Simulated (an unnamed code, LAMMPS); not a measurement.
**How settings change the result for glassy 96B2O3-4CaO (mol %) (117 atoms)**

One fixed geometry of glassy 96B2O3-4CaO (mol %) (117 atoms) is solved on a ladder of settings.

Program: the unnamed code. Level of theory: Kohn-Sham DFT, PBE, PAW (set soft_2), plane waves. Results are calculated unless marked as measured.

## 1. Set-up

The cell holds 117 atoms: 46 B, 1 Ca and 70 O. Cell: a = 11.201 Å, b = 11.201 Å, c = 11.201 Å, α = 90.0°, β = 90.0°, γ = 90.0°. 117 atoms (46 B, 1 Ca, 70 O) placed at random at 1.97 g/cm³, melted at 3000 K for 20 ps at fixed volume with the Buckingham and Coulomb pair potential of Guillot and Sator (Geochim. Cosmochim. Acta 71, 1249 (2007)) with the boron terms of Wang et al. (J. Non-Cryst. Solids 498, 294 (2018)). Quenched from 3000 K to 300 K at 300 K/ps and fixed volume, held 10 ps at zero pressure, then minimised at fixed cell.

What the set-up can't give: The quench rate of 300 K/ps is orders of magnitude faster than experiment, which tends to freeze in extra defects. The network of bonds at the start is that of the classical potential that made the cell, and needn't be the one that DFT or experiment would give. Only the Γ point is sampled, in a cell whose shortest periodic width is 11 Å.

## 2. Making the structure

A classical potential supplies the starting structure, since it reaches far longer times than DFT.

This step: classical MD, Buckingham and Coulomb pair potential of Guillot and Sator (Geochim. Cosmochim. Acta 71, 1249 (2007)) with the boron terms of Wang et al. (J. Non-Cryst. Solids 498, 294 (2018)) (LAMMPS 22 Jul 2025 - Update 4).

in.lmp reads:

```
# melt-quench of B46Ca1O70
units metal
atom_style charge
boundary p p p
region box block 0 11.1882 0 11.1882 0 11.1882
create_box 3 box
mass 1 10.8100   # B
mass 2 40.0780   # Ca
mass 3 15.9990   # O
create_atoms 1 random 46 714032 NULL overlap 1.5 maxtry 2000
create_atoms 2 random 1 714039 NULL overlap 1.5 maxtry 2000
create_atoms 3 random 70 714046 NULL overlap 1.5 maxtry 2000
pair_style buck/coul/long 9.0
pair_coeff * * 0.0 1.0 0.0
pair_coeff 1 3 206941.81 0.124 35.0018   # B-O
pair_coeff 2 3 155667.70 0.178 42.2597   # Ca-O
pair_coeff 3 3 9022.79 0.265 85.0921   # O-O
pair_coeff 1 1 484.40 0.35 0.0   # B-B
set type 1 charge 1.4175
set type 2 charge 0.945
set type 3 charge -0.945
kspace_style pppm 1.0e-4
neigh_modify delay 0 every 1 check yes
thermo_style custom step time temp pe press density
thermo_modify norm yes
timestep 0.001
thermo 100
min_style cg
minimize 1e-4 1e-4 200 2000
reset_timestep 0
velocity all create 3000 714033 mom yes dist gaussian
fix lim all nve/limit 0.05
fix lan all langevin 3000 3000 0.1 714034 zero yes
thermo 500
# [... 11 lines left out ...]
thermo 3333
fix md all npt temp 300 300 0.1 iso 0 0 1
run 10000 post no
unfix md
thermo 100
min_style cg
minimize 0 1e-3 2000 20000
write_dump all custom glass.dump id type xs ys zs modify sort id
```

Launch:

```
lmp -in in.lmp -log none -nocite
```

Numbers of over 12 decimals in the logs are rounded to 6 here.

Output:

```text
LAMMPS (22 Jul 2025 - Update 4)
Created orthogonal box = (0 0 0) to (11.1882 11.1882 11.1882)
Created 46 atoms
Created 1 atoms
Created 70 atoms
PPPM initialization ...
  G vector (1/distance) = 0.32344326
  grid = 9 9 9
  estimated relative force accuracy = 7.5586921e-05
   Step          Time           Temp          PotEng         Press         Density
         0   0              0              1.373413       1411970.7      1.9649936
       100   0.1            0             -11.450957     -28704.944      1.9649936
       127   0.127          0             -11.527795     -17627.128      1.9649936
[... 40 lines left out ...]
     40000   40             269.88738     -11.73803       6060.219       1.9580214
   Step          Time           Temp          PotEng         Press         Density
     40000   40             269.88738     -11.73803       6060.0693      1.9580214
     40100   40.1           269.88738     -11.780413     -2285.9045      1.9580214
     40108   40.108         269.88738     -11.780429     -2291.9772      1.9580214
Minimization stats:
  Stopping criterion = linesearch alpha is zero
  Energy initial, next-to-last, final =
     -11.7380299822442  -11.7804289680534  -11.7804289680534
  Force two-norm initial, final = 24.172411 0.15735126
  Iterations, force evaluations = 108 247
```

## 3. Plane-wave single point

This run is the reference for what follows, at a cutoff of 420 eV.

input.yaml reads:

```yaml
crystal:
  lattice:
    - [11.20146, 0.0, 0.0]
    - [0.0, 11.20146, 0.0]
    - [0.0, 0.0, 11.20146]
  atoms:
    - { symbol: B, position: [0.37521, 0.92169, 0.10816] }
    - { symbol: B, position: [0.87232, 0.32673, 0.59797] }
    - { symbol: B, position: [0.37235, 0.55019, 0.32182] }
    - { symbol: B, position: [0.72941, 0.57768, 0.84882] }
    - { symbol: B, position: [0.59014, 0.18711, 0.49438] }
    - { symbol: B, position: [0.22199, 0.46109, 0.16835] }
    - { symbol: B, position: [0.04694, 0.58154, 0.89004] }
    - { symbol: B, position: [0.67522, 0.45127, 0.64353] }
    - { symbol: B, position: [0.94935, 0.39397, 0.80327] }
    - { symbol: B, position: [0.7397, 0.58021, 0.30577] }
    - { symbol: B, position: [0.52778, 0.77116, 0.99484] }
    - { symbol: B, position: [0.93032, 0.10838, 0.49549] }
    - { symbol: B, position: [0.54045, 0.84539, 0.61437] }
    - { symbol: B, position: [0.44672, 0.68745, 0.77785] }
    - { symbol: B, position: [0.79519, 0.87284, 0.24274] }
    - { symbol: B, position: [0.95196, 0.9539, 0.93426] }
    - { symbol: B, position: [0.25533, 0.09205, 0.97816] }
    - { symbol: B, position: [0.32888, 0.11795, 0.3396] }
    - { symbol: B, position: [0.92774, 0.83304, 0.58516] }
    - { symbol: B, position: [0.7499, 0.03715, 0.08168] }
    - { symbol: B, position: [0.89187, 0.3965, 0.34518] }
    - { symbol: B, position: [0.88123, 0.21734, 0.18431] }
    - { symbol: B, position: [0.94339, 0.74164, 0.35972] }
    - { symbol: B, position: [0.53881, 0.18972, 0.73556] }
    - { symbol: B, position: [0.40287, 0.78535, 0.29563] }
    - { symbol: B, position: [0.61473, 0.76199, 0.41731] }
    - { symbol: B, position: [0.36241, 0.98865, 0.54604] }
    - { symbol: B, position: [0.11869, 0.67138, 0.08751] }
    - { symbol: B, position: [0.09757, 0.05991, 0.31979] }
    - { symbol: B, position: [0.14274, 0.64862, 0.43024] }
    - { symbol: B, position: [0.27996, 0.29283, 0.57785] }
    - { symbol: B, position: [0.07949, 0.89872, 0.13945] }
    - { symbol: B, position: [0.50779, 0.26288, 0.2886] }
    - { symbol: B, position: [0.4106, 0.34551, 0.88001] }
    - { symbol: B, position: [0.11327, 0.24712, 0.10593] }
    - { symbol: B, position: [0.16456, 0.84729, 0.56698] }
    - { symbol: B, position: [0.73693, 0.99621, 0.44307] }
    - { symbol: B, position: [0.22022, 0.14359, 0.75368] }
    - { symbol: B, position: [0.99566, 0.1692, 0.83773] }
    - { symbol: B, position: [0.79466, 0.81895, 0.79718] }
    - { symbol: B, position: [0.65036, 0.59236, 0.07801] }
    - { symbol: B, position: [0.5061, 0.40643, 0.09733] }
    - { symbol: B, position: [0.65199, 0.0076, 0.85874] }
    - { symbol: B, position: [0.46144, 0.45311, 0.52697] }
    - { symbol: B, position: [0.11586, 0.412, 0.4527] }
    - { symbol: B, position: [0.27188, 0.52321, 0.80473] }
    - { symbol: Ca, position: [0.83788, 0.721, 0.04093] }
    - { symbol: O, position: [0.56052, 0.20533, 0.61373] }
    - { symbol: O, position: [0.17881, 0.56934, 0.124] }
    - { symbol: O, position: [0.82114, 0.49872, 0.35281] }
    - { symbol: O, position: [0.16558, 0.52739, 0.44807] }
    - { symbol: O, position: [0.6495, 0.08276, 0.46023] }
    - { symbol: O, position: [0.84854, 0.82836, 0.67979] }
    - { symbol: O, position: [0.58698, 0.0896, 0.7921] }
    - { symbol: O, position: [0.62254, 0.72057, 0.05734] }
    - { symbol: O, position: [0.62739, 0.81701, 0.52891] }
    - { symbol: O, position: [0.46631, 0.86849, 0.04158] }
    - { symbol: O, position: [0.02084, 0.09469, 0.41108] }
    - { symbol: O, position: [0.31144, 0.40897, 0.83668] }
    - { symbol: O, position: [0.84632, 0.01543, 0.50206] }
    - { symbol: O, position: [0.5404, 0.52615, 0.09805] }
    - { symbol: O, position: [0.04725, 0.86999, 0.60338] }
    - { symbol: O, position: [0.15716, 0.56198, 0.83468] }
    - { symbol: O, position: [0.25465, 0.93234, 0.57633] }
    - { symbol: O, position: [0.00018, 0.21226, 0.14534] }
    - { symbol: O, position: [0.37523, 0.37237, 0.56794] }
    - { symbol: O, position: [0.09606, 0.15463, 0.76473] }
    - { symbol: O, position: [0.35994, 0.87869, 0.22476] }
    - { symbol: O, position: [0.18454, 0.74041, 0.50407] }
    - { symbol: O, position: [0.27788, 0.19644, 0.65704] }
    - { symbol: O, position: [0.73862, 0.92328, 0.34128] }
    - { symbol: O, position: [0.51301, 0.79643, 0.35264] }
    - { symbol: O, position: [0.94265, 0.06803, 0.88586] }
    - { symbol: O, position: [0.35055, 0.67201, 0.30206] }
    - { symbol: O, position: [0.00332, 0.39544, 0.40171] }
    - { symbol: O, position: [0.1312, 0.7853, 0.1346] }
    - { symbol: O, position: [0.55848, 0.26668, 0.40285] }
    - { symbol: O, position: [0.20927, 0.11296, 0.30613] }
    [... 33 atom lines left out ...]
    - { symbol: O, position: [0.16215, 0.35544, 0.14314] }
    - { symbol: O, position: [0.54016, 0.33448, 0.19306] }
    - { symbol: O, position: [0.04978, 0.67762, 0.35088] }
    - { symbol: O, position: [0.95422, 0.50414, 0.86029] }
    - { symbol: O, position: [0.7974, 0.13772, 0.13807] }
    - { symbol: O, position: [0.48084, 0.27634, 0.80426] }
kpoints:
  mp_grid: { grid: [1, 1, 1] }
hamiltonian:
  xc: pbe
scf:
  occupations: { method: fixed }
output:
  forces: true
  stress: true
  populations: intrinsic
  dos:
    method: { smearing: { sigma: 0.1 } }
    de: 0.1
    projected: { site_lists: { B: [B], Ca: [Ca], O: [O] } }
  eigenvalues: true
  write_density: true
  write_potential: true
  volumetric_format: npy
```

Launch:

```
dft run input.yaml --threads 4 --pin off --max-ram 8192MiB --backend cpu --events-out ev --progress --plain --runs-dir out
```

Output:

```text
Engine: dft, x86_64-unknown-linux-gnu
Pseudopotentials: kind: paw
Pseudopotential: B, paw, valence charge 3, recommended cutoff 420 eV (normal), B.paw
Pseudopotential: Ca, paw, valence charge 10, recommended cutoff 420 eV (normal), Ca.paw
Pseudopotential: O, paw, valence charge 6, recommended cutoff 420 eV (normal), O.paw
Functional definition: PBE
  parameter kappa = 0.804
  parameter beta = 0.066725
  exchange = pbe_x(kappa = kappa, mu = beta*pi^2/3)
  correlation = pbe_c(beta = beta)
Crystal: 117 atoms, lattice volume = 1405.477 Å³
Basis set: ecut = 420 eV, 27609 PW (Γ), exchange–correlation on 150×150×150 points (8 copies of the dense FFT grid, shifted against one another)
Bands: 401, of which v1, the nominal top of the filled ones, is band 284 counted from 1 (283 counted from 0)
Symmetry: 1 space group operations
Space group: P1 (ITA 1), of the structure as read, at distance tolerance 1.1e-4 Å
k-points: 1
Non-local potential: B, projectors of the file, l = 0: 2, l = 1: 2, l = 2: 1
Non-local potential: Ca, projectors of the file, l = 0: 3, l = 1: 2, l = 2: 2
Non-local potential: O, projectors of the file, l = 0: 2, l = 1: 2, l = 2: 1
PAW form: soft (Blöchl's): semilocal exchange-correlation on the pseudo side does not see the compensation charge
PAW one-centre angular grid: B, 110 points (default); XC on 64 Gauss nodes
PAW one-centre angular grid: Ca, 110 points (default); XC on 64 Gauss nodes
PAW one-centre angular grid: O, 110 points (default); XC on 64 Gauss nodes
Initial density: superposition of atomic densities (neutral atoms: chi_scale 0, normalization atom), corrected by the library's trained network
Initial wavefunctions: pseudopotential atomic-orbital guess
Functional: x = pbe(κ = 0.804, μ = 0.219515), c = pbe(β = 0.066725)
SCF iter   1: F=—  HF=-48799.162549 eV  |F-HF|=—  |Δ(HF+E_count)|=         —  Δρ=4.31e-3  dr2=2.27e-1  ethr=1.77e-3  ⟨swp⟩=7.0  Hψ=1414  notcnv=0  defer=113
preconditioner: auto → Resta (q_TF=auto, 2.346 Å⁻¹)  ε∞=3.0  [insulator: Δε(μ)=4.424 eV  Ē_g=16.663 eV  n_scr=304 (ndim 8)  ℏωp=23.6 eV  f_vac=0.201  ε∞_Penn≈3.0]
SCF iter   2: F=—  HF=-48799.157137 eV  |F-HF|=—  |Δ(HF+E_count)|=   5.41e-3  Δρ=2.02e-3  dr2=3.76e-2  ethr=3.99e-5  ⟨swp⟩=3.0  Hψ=748  notcnv=0  defer=115
SCF iter   3: F=—  HF=-48799.162014 eV  |F-HF|=—  |Δ(HF+E_count)|=   4.88e-3  Δρ=8.29e-4  dr2=1.08e-2  ethr=6.62e-6  ⟨swp⟩=3.0  Hψ=502  notcnv=0  defer=115
SCF iter   4: F=—  HF=-48799.161960 eV  |F-HF|=—  |Δ(HF+E_count)|=   5.42e-5  Δρ=1.82e-4  dr2=5.60e-4  ethr=1.90e-6  ⟨swp⟩=3.0  Hψ=465  notcnv=0  defer=115
SCF iter   5: F=—  HF=-48799.161991 eV  |F-HF|=—  |Δ(HF+E_count)|=   3.07e-5  Δρ=1.26e-4  dr2=1.78e-4  ethr=9.85e-8  ⟨swp⟩=2.0  Hψ=570  notcnv=0  defer=115
SCF iter   6: F=—  HF=-48799.161962 eV  |F-HF|=—  |Δ(HF+E_count)|=   2.86e-5  Δρ=3.30e-5  dr2=1.53e-5  ethr=3.14e-8  ⟨swp⟩=2.0  Hψ=568  notcnv=0  defer=115
SCF iter   7: F=—  HF=-48799.159368 eV  |F-HF|=—  |Δ(HF+E_count)|=   2.59e-3  Δρ=9.48e-6  dr2=1.24e-6  ethr=2.69e-9  ⟨swp⟩=2.0  Hψ=685  notcnv=0  defer=115
SCF iter   8: F=—  HF=-48799.159369 eV  |F-HF|=—  |Δ(HF+E_count)|=   6.20e-7  Δρ=6.82e-6  dr2=5.02e-7  ethr=2.19e-10  ⟨swp⟩=2.0  Hψ=571  notcnv=0  defer=115
SCF iter   9: F=-48799.159369 eV  HF=-48799.159369 eV  |F-HF|=5.91e-9  |Δ(HF+E_count)|=   8.33e-8  Δρ=1.43e-6  dr2=2.61e-8  ethr=1.76e-11  ⟨swp⟩=22.0  Hψ=4059  notcnv=0
SCF 1 converged in 9 iterations: F = -48799.159369 eV  dr2 = 2.61e-8
  greatest PAW one-centre occupation: 0.995 electrons in one spin orbital (limit 2), on the Ca atom at site 46 (counted from 0), in its partial waves of l = 0
WARN: The input density's exchange-correlation potential varies sharply where the density is thin. Do not read a vacuum level from v_tot or v_xc, or from such a field of the output density. On a cell that repeats whose density bears no net charge and no dipole along the vacuum's axis use v_es (v_loc + v_h of the components); [...]
SCF converged after 9 iterations
Free energy (F): -48799.159369 eV
Harris-Foulkes:  -48799.159369 eV  (|F-HF|=5.91e-9)
Internal energy: -48799.159369 eV  (E = F + TS)
E sigma→0 (E₀):  -48799.159369 eV
Fermi energy:    1.681829 eV
--- Per-component energies (eV) ---
  E_band       = -3796.969837
  E_kinetic    = 14747.710531
  E_local      = -42876.058245  (includes V_loc(G=0)·N_el)
  E_nonlocal   = 3959.799781
  E_hartree    = 15756.899276
  E_xc         = -6678.773279
  E_vxc        = -8380.068165  (∫ρ·V_xc dr)
  E_paw        = -15603.295535  (= ΣΔE_a)
  E_vpaw       = -2762.339479  (= ΣTr[D̂ρ^β])
  E_aug_tail   = 0.179427  (compensation charges beyond the density's cutoff)
  E_ewald      = -18105.621326
  E_smearing   = -0.000000  (= −TS)
  E_closure    = 0.000000  (closes the sum)
  Σ components = -48799.159369   (vs F -48799.159369, Δ=0.00e0)
--- Forces (eV/Å), atoms counted from 1 ---
  atom   1  B      0.79386877    -1.32553095    -0.74355141
  atom   2  B     -0.44510497    -0.27991426     1.64025103
  atom   3  B     -0.04765839     0.39458572     0.70127764
  atom   4  B     -0.94210486     1.29440381    -0.01595050
  atom   5  B      0.00507085    -1.14841683     0.15900440
  atom   6  B     -0.30037352     0.36874372     0.18341436
  atom   7  B      1.83035221    -2.48254135    -0.26661081
  atom   8  B      0.17576029     0.34629787     0.58535595
  atom   9  B      0.79662925    -1.19712410    -1.47523660
  atom  10  B     -0.55859691     0.38096439    -1.08245321
  atom  11  B     -0.65007624    -1.08338511    -0.05161941
  atom  12  B     -1.14975456     0.33416151    -1.34598549
  atom  13  B     -2.15762553    -1.03691913    -0.77479700
  atom  14  B     -0.02486733     1.17124685     0.76565611
[...]
atom 116  O     -0.15062557     0.25425706     0.08375257
  atom 117  O     -0.28676000    -0.07927150    -0.09611669
  max |Σ_I F_I| component: 3.80e-5 eV/Å
--- Stress (GPa, compression-positive) ---
       -6.984948       1.246697      -0.748074
        1.246706     -10.057605      -0.551652
       -0.748076      -0.551658      -9.576736
  P = ⅓ Tr σ = -8.8731 GPa (-88.731 kbar)
--- Band table (eV) ---
  k-point 0: bands = ["-37.5629", "-19.5608", "-19.5327", "-18.9916", [... 385 levels ...], "12.9728", "13.0276", "13.0397", "13.0823", "13.1643", "13.2012", "13.2634", "13.2954", "13.3399", "13.4039", "13.4369", "13.4809"]
--- intrinsic populations: 117 sites ---
  site symbol       q [e]
     0      B      2.3411
     1      B      2.3531
     2      B      2.3385
[...]
116      O      6.4269
  spilling = -0.000000 (of n_electrons = 568.000000)
```

Run time: 18 s. Hardware: 4 threads of AMD EPYC 9R14 (Zen 4), shared host; peak memory 1.9 GiB; 63 s of CPU time.

The program notes that the exchange-correlation potential is rough where the density is thin.

The run gave:

| Property | Result |
| --- | --- |
| free energy | -48799.1594 eV |
| free energy per atom | -417.0868 eV/atom |
| SCF cycles | 9 |
| pressure | -8.873 GPa |
| r.m.s. force component | 0.7392 eV/Å |
| longest force | 3.649 eV/Å |
| Fermi energy | 1.682 eV |
| gap (highest filled to lowest empty level) | 4.339 eV |

The r.m.s. force component of 0.74 eV/Å and the pressure of -8.9 GPa set the scale for the differences below.

## 4. Functional revPBE

This functional strengthens the gradient correction of exchange, which tends to weaken binding against PBE.

This step: Kohn-Sham DFT, revPBE, PAW (set soft_2), plane waves (unnamed code).

input.yaml, the sections that differ from step 3:

```yaml
hamiltonian:
  xc: revpbe
output:
  forces: true
  stress: true
  populations: true
  dos:
    method: { smearing: { sigma: 0.1 } }
    de: 0.1
    projected: { site_lists: { B: [B], Ca: [Ca], O: [O] } }
  eigenvalues: true
# crystal, kpoints, scf: as in step 3
```

Output:

```text
[...]
Crystal: 117 atoms, lattice volume = 1405.477 Å³
Basis set: ecut = 420 eV, 27609 PW (Γ), exchange–correlation on 150×150×150 points (8 copies of the dense FFT grid, shifted against one another)
Bands: 401, of which v1, the nominal top of the filled ones, is band 284 counted from 1 (283 counted from 0)
Symmetry: 1 space group operations
[...]
k-points: 1
[...]
SCF iter   1: F=—  HF=-48929.780142 eV  |F-HF|=—  |Δ(HF+E_count)|=         —  Δρ=4.10e-3  dr2=1.57e-1  ethr=1.77e-3  ⟨swp⟩=7.0  Hψ=1405  notcnv=0  defer=113
[...]
SCF iter   8: F=—  HF=-48929.830014 eV  |F-HF|=—  |Δ(HF+E_count)|=   1.80e-6  Δρ=6.18e-6  dr2=4.11e-7  ethr=2.84e-10  ⟨swp⟩=2.0  Hψ=569  notcnv=0  defer=115
SCF iter   9: F=-48929.830014 eV  HF=-48929.830014 eV  |F-HF|=9.39e-9  |Δ(HF+E_count)|=   2.98e-8  Δρ=1.51e-6  dr2=2.53e-8  ethr=1.76e-11  ⟨swp⟩=17.0  Hψ=3071  notcnv=0
SCF 1 converged in 9 iterations: F = -48929.830014 eV  dr2 = 2.53e-8
[...]
SCF converged after 9 iterations
Free energy (F): -48929.830014 eV
[...]
Internal energy: -48929.830014 eV  (E = F + TS)
E sigma→0 (E₀):  -48929.830014 eV
Fermi energy:    1.809728 eV
[...]
Σ components = -48929.830014   (vs F -48929.830014, Δ=0.00e0)
--- Forces (eV/Å), atoms counted from 1 ---
  atom   1  B      0.81698790    -1.33567147    -0.74869803
  atom   2  B     -0.45337235    -0.27701821     1.65821567
  atom   3  B     -0.04599945     0.40658221     0.70340953
  atom   4  B     -0.94802956     1.30017458    -0.02256085
[...]
atom 117  O     -0.23809141    -0.05660566    -0.08698298
  max |Σ_I F_I| component: 6.19e-5 eV/Å
--- Stress (GPa, compression-positive) ---
       -4.688150       1.192322      -0.630962
        1.192333      -7.707054      -0.494919
       -0.630964      -0.494925      -7.250380
  P = ⅓ Tr σ = -6.5485 GPa (-65.485 kbar)
--- Band table (eV) ---
[...]
--- Löwdin populations: 117 sites ---
  site symbol       q [e]
     0      B      2.3043
     1      B      2.3167
     2      B      2.3027
[...]
116      O      6.3814
  spilling = 0.009148 (of n_electrons = 568.000000)
```

It took 15 s on 4 threads; peak memory 1.9 GiB.

Forces differ from the reference by 42 meV/Å r.m.s., 5.6 % of their size; the pressure by +2.3 GPa and the gap by +0.076 eV.

[end of part 1 of 3]

[Logs are printed without paths, hosts, clocks, repeated set-up lines and the standing remarks that a program may print on its own settings, such as how far it seeks lower states.]

[Hosts, paths, dates, database ids (printed as entryN), source tags and the programs' standing remarks are cut or masked in the printed files.]
